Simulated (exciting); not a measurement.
Consider TlBr, space group Pm-3m.

```
Tl Br
1.0
     3.98000    0.00000    0.00000
     0.00000    3.98000    0.00000
     0.00000    0.00000    3.98000
Tl Br
1 1
Direct
  0.00000 0.00000 0.00000
  0.50000 0.50000 0.50000
```

Absorber: atom 1, with 8 Br at 3.45 Å (cubic, site symmetry m-3m). Method: exciting, all-electron LAPW+lo, PBE, exchange and screened direct term (singlet BSE), 4×4×4 shifted k points, 23 conduction bands, |G+q| up to 3 bohr⁻¹ (2 in the exchange term), full RPA screening with nempty = 48, Lorentzian half width 2.83 eV.

Question: What does the Tl L₃ spectrum look like, and is there a bound core exciton?

Bound core exciton? No bright one: the first bright state (over 5 % of the brightest) lies at 1.11 eV from the Kohn–Sham onset and at 0.54 eV from the lowest bare transition of its own mesh; weaker or dark states reach down to -0.54 eV. Maxima (height): 8.5 eV (1.00).

Energy from the Kohn–Sham onset, core level to the lowest empty state found on the meshes used; Im ε in relative units:

```csv
E (eV),Im ε
-11.5,0.04
-11.0,0.04
-10.5,0.04
-10.0,0.04
-9.5,0.05
-9.0,0.05
-8.5,0.05
-8.0,0.05
-7.5,0.06
-7.0,0.06
-6.5,0.07
-6.0,0.07
-5.5,0.08
-5.0,0.08
-4.5,0.09
-4.0,0.10
-3.5,0.11
-3.0,0.12
-2.5,0.13
-2.0,0.14
-1.5,0.16
-1.0,0.18
-0.5,0.20
0.0,0.23
0.5,0.26
1.0,0.28
1.5,0.32
2.0,0.35
2.5,0.38
3.0,0.42
3.5,0.46
4.0,0.51
4.5,0.57
5.0,0.63
5.5,0.70
6.0,0.78
6.5,0.85
7.0,0.91
7.5,0.96
8.0,0.99
8.5,1.00
9.0,0.99
9.5,0.96
10.0,0.93
10.5,0.89
11.0,0.87
11.5,0.84
12.0,0.82
12.5,0.81
13.0,0.81
13.5,0.80
14.0,0.80
14.5,0.79
15.0,0.78
15.5,0.77
16.0,0.75
16.5,0.74
17.0,0.72
17.5,0.70
18.0,0.68
18.5,0.67
19.0,0.65
19.5,0.63
```

A mesh of 64 points doesn't converge binding energies, and fine structure above the first lines is partly noise of the mesh. Exchange and the short-range direct term aren't converged in the kernel cutoff. The zero comes from the unshifted 4×4×4 ground-state mesh; it is exact only where the band minimum lies on that mesh. The conduction states carry no spin here, so the exchange coupling to the spinor core hole is only partly held. This core level is treated alone, with no coupling to its spin–orbit partner. The Kohn–Sham onset, 12527 eV, is no photon energy (tabulated edge of the element: 12658 eV): the scale needs a rigid shift. Bands and screening come from semilocal DFT, whose small gap overscreens. Vibrations and energy-dependent lifetimes are left out. The structure is a published determination, not relaxed.

Wall times in the study that this comes from, which may hold more runs than are used here (exciting, PBE, LAPW, TlBr, 2 atoms, k-mesh 4×4×4), all on 2 MPI ranks of Intel Xeon at 2.50GHz (Skylake/Cascade Lake), shared host:

| run | empty bands | runs | wall time |
| --- | --- | --- | --- |
| SCF | – | 2 | 98 s to 1.7 min each |
| core-level BSE | 23 | 1 | 65 min |

Each time is that of one step. Some steps read the files of earlier runs, which need not all be listed here.

[Banner, clock and machine lines of the logs are left out without a mark of their own.]

[Logs are printed without paths, hosts, clocks, repeated set-up lines and the standing remarks that a program may print on its own settings, such as how far it seeks lower states.]

[Hosts, paths, dates, database ids (printed as entryN), source tags and the programs' standing remarks are cut or masked in the printed files.]
